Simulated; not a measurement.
# The substitutional impurity Sc_Mg in MgF2 (P4_2/mnm) at charge 0, part 2 of 2

One charge state (0) of a substitutional impurity in MgF2 (P4_2/mnm), run in a cell of 72 host atoms with 1 Mg taken out and 1 Sc put in.

Plane-wave PAW DFT, PBEsol; relaxation and single points of a defect supercell.

So far: Starting point; Relaxation, PBEsol.

**3. Levels and charges at this geometry**

Level of this step: plane-wave PAW DFT, PBEsol; single point of a neutral defect supercell on the structure relaxed with PBEsol; PAW set soft_1.

Defect states can disperse in a cell of this size, so the energy is taken again at a 2×2×2 shifted mesh, on the relaxed structure. This run also reports how far each state near the gap is spread, and the spin density at the nuclei.

The sampling is now a 2×2×2 shifted mesh.

q0_M1.point/input.yaml

```yaml
crystal:
  checkpoint: "../q0_M1.relax.run"
  host: checkpoint
basis:
  ecutwfc: 420
  xc_grid: 2
hamiltonian:
  xc: pbesol
  pseudopotentials: { kind: paw, paw: { folder: soft_1 }, xc_functional: pbe }
kpoints:
  mp_grid: { grid: [2, 2, 2], shift: [0.5, 0.5, 0.5] }
magnetization:
  spin_polarized: true
  initial_magnetization: 1
  spin_locking: { lock_magnetization: hard }
scf:
  occupations: { method: fermi_dirac, width: 0.01 }
  max_iter: 100
output:
  forces: true
  eigenvalues: true
  charged_corrections:
    epsilon: [2.03, 2.03, 2.06]
    static_epsilon: [5.73, 5.73, 4.84]
    defect_position: [0.5, 0.5, 0.666667]
  eigenstates: { localisation: true }
  populations: true
  efg: {}
checkpoint:
  read: "../q0_M1.relax.run"
  write: "../q0_M1.point.run"
  compress: false
  write_wavefunctions: false
  write_every: 100000
```

Started as:

```console
dft run input.yaml --threads 4 --pin off --max-ram 15073MiB --backend cpu --events-out ev --progress --plain --runs-dir out
```

Numbers of over 12 decimals in the logs are rounded to 6 here.

The log of the run:

```text
[...]
crystal.checkpoint: the structure is that of <dir>, a `relax` run, at its step 4: its result, under pbesol at a charge of 0 e; 72 atoms read, 1 with a starting moment; crystal.structure_sha256 for this input is
[...]
Crystal: 72 atoms, lattice volume = 791.292 Å³
Basis set: ecut = 420 eV, 15483 PW (Γ), exchange–correlation on 128×128×128 points (8 copies of the dense FFT grid, shifted against one another)
Bands: 361, of which v1, the nominal top of the filled ones, is band 289 counted from 1 (288 counted from 0)
Symmetry: 1 space group operations
[...]
k-points: 4 of 8 (time reversal used)
[...]
Stability of the state it starts from, as read at its close in the collinear treatment: not read negative (Ritz values of 1 − χ₀K, real part plus size of imaginary part, from 0.76 to 1.2, by its mixing steps under no symmetry); [...]
Starting moments: Σ|m| = 1 μB on 1 of 72 sites; this step starts from the density that it was given
[...]
iter 1 solved again at ethr=1.99e-7 eV; its pass at ethr=3.10e-3 eV (dr2=1.15e-3 eV) is discarded
[...]
SCF iter   7: F=-84628.812042 eV  HF=-84628.812042 eV  |F-HF|=1.51e-9  |Δ(HF+E_count)|=   2.24e-9  Δρ=4.37e-7 (↑4.37e-7 ↓3.42e-7)  dr2=2.39e-9  dr2_m=1.62e-10  M=1.000 μB ∫|m|=1.047 μB  ethr=1.04e-11  ⟨swp⟩=3.0  Hψ=6024  notcnv=0
SCF 1 converged in 7 iterations: F = -84628.812042 eV  dr2 = 2.39e-9
[...]
SCF converged after 7 iterations
[...]
Magnetization: 1.0000 μB (289.0000 up, 288.0000 down)
Absolute magnetization: 1.0439 μB (∫|ρ↑−ρ↓|, with the PAW one-centre terms)
[...]
Per-site moments (μB) at R_I (Å): [(0.000368083, 0.820513), (0.000336514, 0.816039), (0.00040356, 0.822422), [... 69 left out ...]
Free energy (F): -84628.812042 eV
[...]
Internal energy: -84628.812042 eV  (E = F + TS)
E sigma→0 (E₀):  -84628.812042 eV
Fermi energy:    9.689042 (↑ 9.709969, ↓ 6.049030) eV
[...]
--- Forces (eV/Å), atoms counted from 1 ---
  atom   1  Mg     0.00302493     0.00249653     0.00026972
  atom   2  Mg    -0.00124354    -0.00287347     0.00255986
  [... 12 atoms left out ...]
  atom  15  F     -0.00857500    -0.00747561    -0.00372622
  [... 12 atoms left out ...]
  atom  28  F     -0.00711684     0.00228936     0.00115836
  [... 4 atoms left out ...]
  atom  33  F     -0.00451996     0.00266104     0.00035747
  atom  34  F     -0.00397171     0.00573445    -0.00270973
  [... 13 atoms left out ...]
  atom  48  F      0.00426554    -0.00698419     0.00318966
  [... 5 atoms left out ...]
  atom  54  F      0.00656618    -0.00250075    -0.00257166
  [... 1 atom left out ...]
  atom  56  Mg     0.00026671    -0.00005601    -0.00737334
  [... 5 atoms left out ...]
  atom  62  Mg     0.00142478     0.00129143     0.00648786
  [... 5 atoms left out ...]
  atom  68  Sc    -0.00020029     0.00023114     0.00088094
  [... 2 atoms left out ...]
  atom  71  F      0.00846498     0.00751797     0.00243060
  [... 1 atom left out ...]
  max |Σ_I F_I| component: 6.68e-7 eV/Å
--- PAW observables at the nuclei: V_zz in 10²¹ V/m², potentials from the cell's mean, atoms counted from 1 ---
  [... 28 lines on atoms farther from the defect left out ...]
  atom  15  F  V_zz =    -4.329798   η = 0.0064   by run symmetry: allowed
            electrostatic potential = -735.269353 V   contact ρ = 3115.105193 e/Å³   contact ρ_s (e/Å³): all electrons +0.090096, valence +0.084885
  [... 24 lines on atoms farther from the defect left out ...]
  atom  28  F  V_zz =    -3.872229   η = 0.6106   by run symmetry: allowed
[...]
atom  33  F  V_zz =    -4.839888   η = 0.3311   by run symmetry: allowed
[...]
atom  34  F  V_zz =    -3.872315   η = 0.6109   by run symmetry: allowed
[...]
atom  48  F  V_zz =    -3.871154   η = 0.6105   by run symmetry: allowed
[...]
atom  54  F  V_zz =    -3.872629   η = 0.6103   by run symmetry: allowed
[...]
atom  56  Mg V_zz =    -0.458616   η = 0.6862   by run symmetry: allowed
[...]
atom  62  Mg V_zz =    -0.458644   η = 0.6845   by run symmetry: allowed
[...]
atom  68  Sc V_zz =    +2.416270   η = 0.7358   by run symmetry: allowed
[...]
atom  71  F  V_zz =    -4.330564   η = 0.0061   by run symmetry: allowed
[...]
--- Band table (eV; the first three rows and the last of 8) ---
[...]
[... further k-points left out ...]
--- Löwdin populations: 72 sites ---
  site symbol       q [e]    m [muB]
     0     Mg      8.3473     0.0030
     1     Mg      8.3465     0.0027
  [... 12 atoms left out ...]
    14      F      7.6447    -0.0029
  [... 12 atoms left out ...]
    27      F      7.6708     0.0057
  [... 4 atoms left out ...]
    32      F      7.7740     0.0027
    33      F      7.6708     0.0057
  [... 13 atoms left out ...]
    47      F      7.6708     0.0057
  [... 5 atoms left out ...]
    53      F      7.6708     0.0057
  [... 1 atom left out ...]
    55     Mg      8.3518     0.0115
  [... 5 atoms left out ...]
    61     Mg      8.3518     0.0115
  [... 5 atoms left out ...]
    67     Sc     10.0029     0.8194
  [... 2 atoms left out ...]
    70      F      7.6446    -0.0029
  [... 1 atom left out ...]
  spilling = 0.004195 (of n_electrons = 577.000000)
```

Elapsed: 3.1 min, on 4 threads of Arm Neoverse V1, shared host; peak memory 5.4 GiB.

Under PBEsol at a 2×2×2 shifted mesh the largest force component on this structure is 0.01 eV/Å.

From eigenstates.tsv, first k-point; energies on the run's zero. The participation number counts the atoms that a state is spread over, of 72; bands count from 0.

```
spin  band  energy (eV)  occupation  participation  largest share on  share
down   282        1.962        1.00           35.6               F69   0.05
down   283        1.969        1.00           32.1               F51   0.05
down   284        2.018        1.00           24.2               F59   0.09
down   285        2.033        1.00           34.8               F65   0.06
down   286        2.050        1.00           25.9               F21   0.06
down   287        2.242        1.00           43.9               F60   0.03
down   288        9.855        0.00           70.5               F35   0.02
down   289       10.399        0.00            1.7              Sc68   0.77
down   290       10.561        0.00            1.6              Sc68   0.79
down   291       10.923        0.00            2.9              Sc68   0.58
down   292       11.070        0.00           55.9               F35   0.03
  up   283        1.966        1.00           32.1               F51   0.05
  up   284        2.016        1.00           24.5               F59   0.09
  up   285        2.031        1.00           34.3               F65   0.06
  up   286        2.049        1.00           25.6               F21   0.06
  up   287        2.240        1.00           43.8               F60   0.03
  up   288        9.516        1.00            2.6              Sc68   0.61
  up   289        9.909        0.00           29.6              Sc68   0.15
  up   290       10.075        0.00            1.6              Sc68   0.78
  up   291       10.138        0.00            1.6              Sc68   0.79
  up   292       11.036        0.00           55.9               F35   0.03
  up   293       11.091        0.00           55.4                F3   0.03
```

Under PBEsol at the first k-point of a 2×2×2 shifted mesh, the highest filled state is spin up, spread over 3 of 72 atoms, and the lowest empty one, 0.34 eV above it, is spin down, spread over 70 of 72 atoms.

Valence electrons by atom (Löwdin), nearest atoms first, with the excess over far atoms of the same element, which can also hold differences between inequivalent host sites (the log counts sites from 0):

```
atom  distance from the centre (Å)  electrons  excess
Sc68                          0.00     10.003       -
 F71                          2.06      7.645  -0.132
 F15                          2.06      7.645  -0.132
 F28                          2.13      7.671  -0.106
 F34                          2.13      7.671  -0.106
 F48                          2.13      7.671  -0.106
 F54                          2.13      7.671  -0.106
Mg62                          3.12      8.352   0.004
```

The largest moments in the atoms' spheres: Sc68 0.45, F48 0.01, F54 0.01, F34 0.01, F28 0.01, F71 0.00 μB.

Isotropic hyperfine couplings from the contact spin densities (Fermi contact term with core polarisation, no dipolar part), the largest:

```
atom  isotope  distance from the centre (Å)  contact spin density (e/Å³)  A (MHz)
 F51      19F                          3.52                        0.221    137.8
 F35      19F                          3.51                        0.220    137.4
 F53      19F                          3.52                        0.220    137.4
 F33      19F                          3.51                        0.220    136.9
 F48      19F                          2.13                        0.140     87.1
 F34      19F                          2.13                        0.140     87.1
 F54      19F                          2.13                        0.140     87.1
 F28      19F                          2.13                        0.140     87.1
Sc68     45Sc                          0.00                        0.395     63.6
 F42      19F                          4.78                       0.0950     59.2
```

**4. Outcome**

- charge: 0
- total moment: 1.00 μB, locked in the input
- energy gained in the first finished relaxation of this state as set up: 1.21 eV, from the randomly displaced start
- largest displacement from the ideal sites: 0.15 Å
- neighbours of Sc68: F 2.06, F 2.06, F 2.13, F 2.13, F 2.13, F 2.13 Å
- move of Sc68 off its site: 0.00 Å
- highest filled state at the first k-point: spin up, spread over 3 of 72 atoms
- lowest empty state at the first k-point: 0.34 eV above it, spin down, spread over 70 of 72 atoms

In words: At charge 0 the cell relaxes by 1.21 eV from its start (a figure that depends in part on that start) in its first finished relaxation; after the last one (PBEsol) atoms stand up to 0.15 Å from the ideal sites; at the first k-point the highest filled state is spread over 3 of 72 atoms and the lowest empty one lies 0.34 eV above it. place-levels (PBEsol) holds charge 0 at 1 μB, and puts (+1/0) at 6.26 eV and (0/−1) at 6.89 eV (with band filling) above the valence top, with a gap of 6.89 eV. The energy fell by 1.209 eV from the randomly displaced start; against the sites as typed, F54 ends farthest off, by 0.15 Å. Limits: PBEsol makes the gap too small and tends to spread out bound carriers.

[Logs are printed without paths, hosts, clocks, repeated set-up lines and the standing remarks that a program may print on its own settings, such as how far it seeks lower states.]

[Hosts, paths, dates, database ids (printed as entryN), source tags and the programs' standing remarks are cut or masked in the printed files.]

[A defect's name tells the site on which it was built; relaxed atoms can leave that site.]

[For some hosts the program warned that the k-mesh of the response run may be too coarse for force constants and the static dielectric constant; such warnings are not shown here.]
